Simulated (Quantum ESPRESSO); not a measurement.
# HgTe (Coloradoite): phonons by level of theory, part 4 of 5

Wanted: the same phonon run on HgTe (Coloradoite) at several levels.

Quantum ESPRESSO 7.5; DFT LDA, scalar-relativistic, plane waves, GBRV ultrasoft pseudopotentials.

So far, highest optical zone-centre mode (no LO-TO term) (cm⁻¹): step 6 (modes with the sum rule) 118; step 11 (PBE D3(BJ) GBRV ultrasoft, cell volume +5.0 %) 110; step 16 (Wu-Cohen GBRV ultrasoft, cell volume +3.8 %) 111.

The database entry behind the starting cell differs from later determinations by our own check (about 0.5 % short), so it need not match the best structure at ambient conditions.

## (17) Check by a frozen phonon, Wu-Cohen GGA, GBRV ultrasoft

Level of this step: DFT Wu-Cohen GGA, scalar-relativistic, plane waves, GBRV ultrasoft pseudopotentials (Quantum ESPRESSO).

The atoms are moved along one mode, by 0.015 Å at most in any Cartesian component, and the restoring forces give its frequency without the response code: a check of the response kernel of this functional.

The input, frozen.in:

```
&control
   calculation = 'scf'
   prefix = 'x'
   outdir = './tmp'
   pseudo_dir = './pseudo'
   tprnfor = .true.
/
&system
   ibrav = 2
   celldm(1) = 12.35020475
   nat = 2
   ntyp = 2
   ecutwfc = 40.0
   ecutrho = 240.0
   input_dft = 'wc'
   occupations = 'smearing'
   smearing = 'mv'
   degauss = 0.02
/
&electrons
   conv_thr = 1.0d-11
   mixing_beta = 0.7
   electron_maxstep = 100
/
ATOMIC_SPECIES
 Hg    200.5920  Hg.upf
 Te    127.6000  Te.upf
ATOMIC_POSITIONS crystal
 Hg     0.001132222  -0.001132222   0.001787846
 Te     0.248220246   0.251779754   0.247189402
K_POINTS automatic
 12 12 12 0 0 0
```

Command:

```bash
OMP_NUM_THREADS=1 mpirun -n 4 pw.x -nk 4 -in frozen.in > frozen.out
```

Output:

```text
[banners, grids, parts of the stress and lines that vanish by symmetry left out]
[banner, memory and clock lines left out]
Program PWSCF v.7.5

[...]
Exchange-correlation= WC
                           (   1   4  11   4   0   0   0)
[...]
kinetic-energy cutoff     =      40.0000  Ry
     charge density cutoff     =     240.0000  Ry
     scf convergence threshold =      1.0E-11
[...]
Exchange-correlation= WC
                           (   1   4  11   4   0   0   0)
[...]
number of k points=   868  Marzari-Vanderbilt smearing, width (Ry)=  0.0200
[...]
End of self-consistent calculation
[...]
the Fermi energy is     5.5828 ev
!    total energy              =    -134.10979277 Ry
[...]
convergence has been achieved in  16 iterations
[...]
atom    1 type  1   force =     0.00339811   -0.00076576   -0.00007438
     atom    2 type  2   force =    -0.00339811    0.00076576    0.00007438
     Total force =     0.004927     Total SCF correction =     0.000000

     XML data file, charge density, pseudopotentials, collected wavefunctions
```

It took 2.6 min on 4 MPI ranks of Arm Neoverse V1, shared host; 11 min of CPU time.

Numbers from this step:

* frequency from the forces: 111.4 cm⁻¹
* frequency from linear response: 111.4 cm⁻¹

The forces give 111.4 cm⁻¹ against 111.4 cm⁻¹ from linear response after the sum rule.

## (18) Relaxing the cell and atoms, vdW-DF-cx, GBRV ultrasoft

The potential files stay those of the level before; they were made for another functional, which input_dft overrides.

This step: DFT vdW-DF-cx, scalar-relativistic, plane waves, GBRV ultrasoft pseudopotentials (Quantum ESPRESSO 7.5).

The input, relax.in:

```
&control
   calculation = 'vc-relax'
   prefix = 'x'
   outdir = './tmp'
   pseudo_dir = './pseudo'
   tprnfor = .true.
   tstress = .true.
   forc_conv_thr = 2.0d-05
   etot_conv_thr = 1.0d-07
   nstep = 40
/
&system
   ibrav = 2
   celldm(1) = 12.19600266
   nat = 2
   ntyp = 2
   ecutwfc = 48
   ecutrho = 288.0
   input_dft = 'vdw-df-cx'
   occupations = 'smearing'
   smearing = 'mv'
   degauss = 0.02
/
&electrons
   conv_thr = 1.0d-11
   mixing_beta = 0.7
   electron_maxstep = 100
/
&ions
/
&cell
   press_conv_thr = 0.2
/
ATOMIC_SPECIES
 Hg    200.5920  Hg.upf
 Te    127.6000  Te.upf
ATOMIC_POSITIONS crystal
 Hg     0.000000000   0.000000000   0.000000000
 Te     0.250000000   0.250000000   0.250000000
K_POINTS automatic
 10 10 10 0 0 0
```

Command:

```bash
OMP_NUM_THREADS=1 mpirun -n 4 pw.x -nk 4 -in relax.in > relax.out
```

Output:

```text
[banners, grids, parts of the stress and lines that vanish by symmetry left out]
[banner, memory and clock lines left out]
Program PWSCF v.7.5

[...]
Exchange-correlation= VDW-DF-CX
                           (   1   4  27   0   1   0   0)
[...]
kinetic-energy cutoff     =      48.0000  Ry
     charge density cutoff     =     288.0000  Ry
     scf convergence threshold =      1.0E-11
[...]
energy convergence thresh.=      1.0E-07
     force convergence thresh. =      2.0E-05
     press convergence thresh. =      2.0E-01
     Exchange-correlation= VDW-DF-CX
                           (   1   4  27   0   1   0   0)
[...]
24 Sym. Ops. (no inversion) found
[...]
number of k points=    47  Marzari-Vanderbilt smearing, width (Ry)=  0.0200
[...]
End of self-consistent calculation
[...]
scf convergence threshold =      1.0E-13
[...]
press convergence thresh. =      2.0E-01
     Exchange-correlation= VDW-DF-CX
                           (   1   4  27   0   1   0   0)
[...]
24 Sym. Ops. (no inversion) found
[...]
number of k points=    47  Marzari-Vanderbilt smearing, width (Ry)=  0.0200
[...]
c_bands:  1 eigenvalues not converged
[...]
End of self-consistent calculation
[...]
the Fermi energy is     5.5230 ev
!    total energy              =    -134.16207275 Ry
[...]
convergence has been achieved in  13 iterations
[...]
atom    1 type  1   force =     0.00000000    0.00000000    0.00000000
     atom    2 type  2   force =     0.00000000    0.00000000   -0.00000000
     Total force =     0.000000     Total SCF correction =     0.000000
[...]
total   stress  (Ry/bohr**3)                   (kbar)     P=       -0.07
[...]
XML data file, charge density, pseudopotentials, collected wavefunctions
```

It took 97 s on 4 MPI ranks; 6.4 min of CPU time.

Step by step:

| step | energy less that of the first step (eV) | largest force (eV/Å) | pressure (GPa) | volume (Å³) |
| --- | --- | --- | --- | --- |
| 1 | 0.0000 | 0.0000 | 2.09 | 67.20 |
| 2 | -0.0082 | 0.0000 | 1.56 | 67.92 |
| 3 | -0.0145 | 0.0000 | 1.01 | 68.72 |
| 4 | -0.0192 | 0.0000 | 0.24 | 69.93 |
| 5 | -0.0195 | 0.0000 | 0.01 | 70.31 |
| 6 | -0.0195 | 0.0000 | 0.00 | 70.33 |
| 7 | -0.0197 | 0.0000 | -0.01 | 70.33 |

| conventional cell, symmetrised | before | after | change |
| --- | --- | --- | --- |
| a (Å) | 6.454 | 6.553 | +1.5 % |
| b (Å) | 6.454 | 6.553 | +1.5 % |
| c (Å) | 6.454 | 6.553 | +1.5 % |
| volume (Å³/atom) | 33.60 | 35.17 | +4.7 % |

The relaxed structure:

```
CELL_PARAMETERS angstrom
-3.27626 0.00000 3.27626
0.00000 3.27626 3.27626
-3.27626 3.27626 0.00000
ATOMIC_POSITIONS crystal
Hg 0.00000 0.00000 0.00000
Te 0.25000 0.25000 0.25000
```

Numbers from this step:

* volume per atom: 35.17 Å³
* pressure: -0.007000 GPa

The volume changes by +4.7 % from the cell with which this run began.

## (19) Ground state, vdW-DF-cx, GBRV ultrasoft

The input, scf.in:

```
&control
   calculation = 'scf'
   prefix = 'x'
   outdir = './tmp'
   pseudo_dir = './pseudo'
   tprnfor = .true.
   tstress = .true.
/
&system
   ibrav = 2
   celldm(1) = 12.38245134
   nat = 2
   ntyp = 2
   ecutwfc = 40.0
   ecutrho = 240.0
   input_dft = 'vdw-df-cx'
   occupations = 'smearing'
   smearing = 'mv'
   degauss = 0.02
/
&electrons
   conv_thr = 1.0d-12
   mixing_beta = 0.7
   electron_maxstep = 100
/
ATOMIC_SPECIES
 Hg    200.5920  Hg.upf
 Te    127.6000  Te.upf
ATOMIC_POSITIONS crystal
 Hg     0.000000000   0.000000000   0.000000000
 Te     0.250000000   0.250000000   0.250000000
K_POINTS automatic
 12 12 12 0 0 0
```

Command:

```bash
OMP_NUM_THREADS=1 mpirun -n 4 pw.x -nk 4 -in scf.in > scf.out
```

Output:

```text
[banners, grids, parts of the stress and lines that vanish by symmetry left out]
[banner, memory and clock lines left out]
Program PWSCF v.7.5

[...]
Exchange-correlation= VDW-DF-CX
                           (   1   4  27   0   1   0   0)
[...]
kinetic-energy cutoff     =      40.0000  Ry
     charge density cutoff     =     240.0000  Ry
     scf convergence threshold =      1.0E-12
[...]
Exchange-correlation= VDW-DF-CX
                           (   1   4  27   0   1   0   0)
[...]
24 Sym. Ops. (no inversion) found
[...]
number of k points=    72  Marzari-Vanderbilt smearing, width (Ry)=  0.0200
[...]
End of self-consistent calculation
[...]
the Fermi energy is     5.5002 ev
!    total energy              =    -134.16206602 Ry
[...]
convergence has been achieved in  12 iterations
[...]
atom    1 type  1   force =    -0.00000000    0.00000000   -0.00000000
     atom    2 type  2   force =     0.00000000    0.00000000   -0.00000000
     Total force =     0.000000     Total SCF correction =     0.000000
[...]
total   stress  (Ry/bohr**3)                   (kbar)     P=       -0.02
[...]
XML data file, charge density, pseudopotentials, collected wavefunctions
```

Elapsed: 31 s, on 4 MPI ranks.

This step gave:

```yaml
pressure: -0.002 GPa
```

## (20) Zone-centre response, vdW-DF-cx, GBRV ultrasoft

It starts from a fresh copy of the ground state of step 19.

The input, ph.in:

```
phonons
&inputph
   prefix = 'x'
   outdir = './tmp'
   fildyn = 'g.dyn'
   tr2_ph = 1.0d-18
   alpha_mix(1) = 0.4
   nmix_ph = 8
/
0.000000000000 0.000000000000 0.000000000000
```

Command:

```bash
OMP_NUM_THREADS=1 mpirun -n 4 ph.x -nk 4 -in ph.in > ph.out
```

Output:

```text
[banners, grids, parts of the stress and lines that vanish by symmetry left out]
[banner, memory and clock lines left out]
Program PHONON v.7.5

[...]
Exchange-correlation= VDW-DF-CX
                           (   1   4  27   0   1   0   0)
[...]
kinetic-energy cut-off    =      40.0000  Ry
     charge density cut-off    =     240.0000  Ry
     convergence threshold     =      1.0E-18
[...]
Exchange-correlation= VDW-DF-CX
                           (   1   4  27   0   1   0   0)
[...]
q = (   0.0000000   0.0000000   0.0000000 )
     25 Sym.Ops. (with q -> -q+G )
     G cutoff =  932.1048  (  29939 G-vectors)     FFT grid: ( 45, 45, 45)
     G cutoff =  621.4032  (  16361 G-vectors)  smooth grid: ( 36, 36, 36)
     number of k points=    72  Marzari-Vanderbilt smearing, width (Ry)=  0.0200
[...]
Mode symmetry, T_d (-43m)  point group:
[...]
Representation #   1 modes #   1   2   3
[...]
End of self-consistent calculation
     Convergence has been achieved
     Representation #   2 modes #   4   5   6
[...]
End of self-consistent calculation
     Convergence has been achieved
[...]
q = (    0.000000000   0.000000000   0.000000000 )
[...]
freq (    1) =       0.214709 [THz] =       7.161912 [cm-1]
     freq (    2) =       0.214709 [THz] =       7.161912 [cm-1]
     freq (    3) =       0.214709 [THz] =       7.161912 [cm-1]
     freq (    4) =       3.264264 [THz] =     108.884139 [cm-1]
     freq (    5) =       3.264264 [THz] =     108.884139 [cm-1]
     freq (    6) =       3.264264 [THz] =     108.884139 [cm-1]
[...]
Mode symmetry, T_d (-43m)  point group:
     freq (   1-   3) =          7.2  [cm-1]   --> T_2  G_15 P_4   I+R
     freq (   4-   6) =        108.9  [cm-1]   --> T_2  G_15 P_4   I+R
```

Run time: 3.5 min. Hardware: 4 MPI ranks; 14 min of CPU time.

Numbers from this step:

```yaml
largest_acoustic_frequency_at_the_zone_centre_before_the_sum_rule: 7.16 cm⁻¹
highest_optical_zone_centre_mode_no_lo_to_term: 108.9 cm⁻¹
lowest_optical_zone_centre_mode: 108.9 cm⁻¹
```

The acoustic modes at Γ come out as far as 7.2 cm⁻¹ from zero, where they should vanish, a small numerical error.

## (21) Modes with the sum rule, vdW-DF-cx, GBRV ultrasoft

The input, dynmat.in:

```
&input
   fildyn = 'g.dyn'
   asr = 'simple'
   fileig = 'dynmat.eig'
/
```

Command:

```bash
dynmat.x -in dynmat.in > dynmat.out
```

Output:

```text
[banner, memory and clock lines left out]
Program DYNMAT v.7.5

     Reading Dynamical Matrix from file g.dyn
     ...Force constants read
     ...epsilon and Z* not read (not found on file)
     A direction for q was not specified:TO-LO splitting will be absent

     Polarizability (A^3 units)
     multiply by 1.000000 for Clausius-Mossotti correction
         0.000000    0.000000    0.000000
         0.000000    0.000000    0.000000
         0.000000    0.000000    0.000000

     IR activities are in (D/A)^2/amu units

# mode   [cm-1]    [THz]      IR
    1      0.00    0.0000    0.0000
    2      0.00    0.0000    0.0000
    3      0.00    0.0000    0.0000
    4    108.73    3.2598    0.0000
    5    108.73    3.2598    0.0000
    6    108.73    3.2598    0.0000
```

Wall time 0.45 s (1 thread).

This step gave:

| Property | Result |
| --- | --- |
| highest optical zone-centre mode (no LO-TO term) | 108.7 cm⁻¹ |
| lowest optical zone-centre mode | 108.7 cm⁻¹ |

Unit eigenvectors of the mass-weighted matrix after the sum rule; no LO-TO term. Modes at Γ, with each element's share of the kinetic energy:

| mode | frequency (cm⁻¹) | symmetry | Hg % | Te % |
| --- | --- | --- | --- | --- |
| 1 | 0.0 | acoustic | 61 | 39 |
| 2 | 0.0 | acoustic | 61 | 39 |
| 3 | 0.0 | acoustic | 61 | 39 |
| 4 | 108.7 | T2 | 39 | 61 |
| 5 | 108.7 | T2 | 39 | 61 |
| 6 | 108.7 | T2 | 39 | 61 |

With vdW-DF-cx and GBRV ultrasoft the highest optical mode lies at 109 cm⁻¹, -8.0 % from the first level, in a cell 4.7 % larger.

## (22) Check by a frozen phonon, vdW-DF-cx, GBRV ultrasoft

The atoms are moved along one mode, by 0.015 Å at most in any Cartesian component, and the restoring forces give its frequency without the response code: a check of the response kernel of this functional.

frozen.in, as its differences from that of step 17:

```diff
@@ -9,3 +9,3 @@
    ibrav = 2
-   celldm(1) = 12.35020475
+   celldm(1) = 12.38245134
    nat = 2
@@ -14,3 +14,3 @@
    ecutrho = 240.0
-   input_dft = 'wc'
+   input_dft = 'vdw-df-cx'
    occupations = 'smearing'
@@ -28,4 +28,4 @@
 ATOMIC_POSITIONS crystal
- Hg     0.001132222  -0.001132222   0.001787846
- Te     0.248220246   0.251779754   0.247189402
+ Hg    -0.001456105  -0.001456105   0.001456105
+ Te     0.252289199   0.252289199   0.247710801
 K_POINTS automatic
```

Command:

```bash
OMP_NUM_THREADS=1 mpirun -n 4 pw.x -nk 4 -in frozen.in > frozen.out
```

Output:

```text
[banners, grids, parts of the stress and lines that vanish by symmetry left out]
[banner, memory and clock lines left out]
Program PWSCF v.7.5

[...]
Exchange-correlation= VDW-DF-CX
                           (   1   4  27   0   1   0   0)
[...]
kinetic-energy cutoff     =      40.0000  Ry
     charge density cutoff     =     240.0000  Ry
     scf convergence threshold =      1.0E-11
[...]
Exchange-correlation= VDW-DF-CX
                           (   1   4  27   0   1   0   0)
[...]
4 Sym. Ops. (no inversion) found
[...]
number of k points=   280  Marzari-Vanderbilt smearing, width (Ry)=  0.0200
[...]
End of self-consistent calculation
[...]
the Fermi energy is     5.4999 ev
!    total energy              =    -134.16199091 Ry
[...]
convergence has been achieved in  11 iterations
[...]
atom    1 type  1   force =     0.00000000    0.00000000    0.00323958
     atom    2 type  2   force =     0.00000000    0.00000000   -0.00323958
     Total force =     0.004581     Total SCF correction =     0.000000

     XML data file, charge density, pseudopotentials, collected wavefunctions
```

Elapsed: 60 s, on 4 MPI ranks; 4 min of CPU time.

This step gave:

| Property | Result |
| --- | --- |
| frequency from the forces | 108.8 cm⁻¹ |
| frequency from linear response | 108.7 cm⁻¹ |

The forces give 108.8 cm⁻¹ against 108.7 cm⁻¹ from linear response after the sum rule.

## (23) Relaxing the cell and atoms, LDA, JTH PAW

The potential files change with the level, under the same file names as before.

This step: DFT LDA, scalar-relativistic, plane waves, JTH PAW pseudopotentials (Quantum ESPRESSO 7.5).

relax.in, as its differences from that of step 18:

```diff
@@ -17,4 +17,3 @@
    ecutwfc = 48
-   ecutrho = 288.0
-   input_dft = 'vdw-df-cx'
+   ecutrho = 240.0
    occupations = 'smearing'
```

Command:

```bash
OMP_NUM_THREADS=1 mpirun -n 4 pw.x -nk 4 -in relax.in > relax.out
```

Output:

```text
[banners, grids, parts of the stress and lines that vanish by symmetry left out]
[banner, memory and clock lines left out]
Program PWSCF v.7.5

[...]
kinetic-energy cutoff     =      48.0000  Ry
     charge density cutoff     =     240.0000  Ry
     scf convergence threshold =      1.0E-11
[...]
energy convergence thresh.=      1.0E-07
     force convergence thresh. =      2.0E-05
     press convergence thresh. =      2.0E-01
     Exchange-correlation= SLA PW NOGX NOGC
                           (   1   4   0   0   0   0   0)
[...]
24 Sym. Ops. (no inversion) found
[...]
number of k points=    47  Marzari-Vanderbilt smearing, width (Ry)=  0.0200
[...]
End of self-consistent calculation
[...]
the Fermi energy is     6.1051 ev
!    total energy              =   -1134.88133333 Ry
[...]
charge density cutoff     =     240.0000  Ry
     scf convergence threshold =      1.0E-13
[...]
press convergence thresh. =      2.0E-01
     Exchange-correlation= SLA PW NOGX NOGC
                           (   1   4   0   0   0   0   0)
[...]
24 Sym. Ops. (no inversion) found
[...]
number of k points=    47  Marzari-Vanderbilt smearing, width (Ry)=  0.0200
[...]
End of self-consistent calculation
[...]
the Fermi energy is     6.1714 ev
!    total energy              =   -1134.88134705 Ry
[...]
convergence has been achieved in  12 iterations
[...]
atom    1 type  1   force =     0.00000000    0.00000000   -0.00000000
     atom    2 type  2   force =     0.00000000   -0.00000000    0.00000000
     Total force =     0.000000     Total SCF correction =     0.000000
[...]
total   stress  (Ry/bohr**3)                   (kbar)     P=       -0.00
[...]
XML data file, charge density, pseudopotentials, collected wavefunctions
```

Wall time 72 s (4 MPI ranks).

Step by step:

| step | energy less that of the first step (eV) | largest force (eV/Å) | pressure (GPa) | volume (Å³) |
| --- | --- | --- | --- | --- |
| 1 | 0.0000 | 0.0000 | -0.22 | 67.20 |
| 2 | -0.0001 | 0.0000 | -0.17 | 67.13 |
| 3 | -0.0002 | 0.0000 | -0.09 | 67.01 |
| 4 | -0.0002 | 0.0000 | 0.00 | 66.89 |
| 5 | -0.0002 | 0.0000 | 0.00 | 66.89 |
| 6 | -0.0002 | 0.0000 | 0.00 | 66.89 |

| conventional cell, symmetrised | before | after | change |
| --- | --- | --- | --- |
| a (Å) | 6.454 | 6.444 | -0.2 % |
| b (Å) | 6.454 | 6.444 | -0.2 % |
| c (Å) | 6.454 | 6.444 | -0.2 % |
| volume (Å³/atom) | 33.60 | 33.44 | -0.5 % |

The relaxed structure:

```
Hg Te
1.0
    -3.22186    0.00000    3.22186
     0.00000    3.22186    3.22186
    -3.22186    3.22186    0.00000
Hg Te
1 1
Cartesian
  0.0000 0.0000 0.0000
  -1.6109 1.6109 1.6109
```

Read from the output:

```yaml
volume_per_atom: 33.44 Å³
pressure: 0 GPa
```

The volume changes by -0.5 % from the cell with which this run began.

(Part 4 of 5 ends here.)

[Host names and launcher messages were left out of these logs when they were recorded.]

[Logs are printed without paths, hosts, clocks, repeated set-up lines and the standing remarks that a program may print on its own settings, such as how far it seeks lower states.]

[Hosts, paths, dates, database ids (printed as entryN), source tags and the programs' standing remarks are cut or masked in the printed files.]
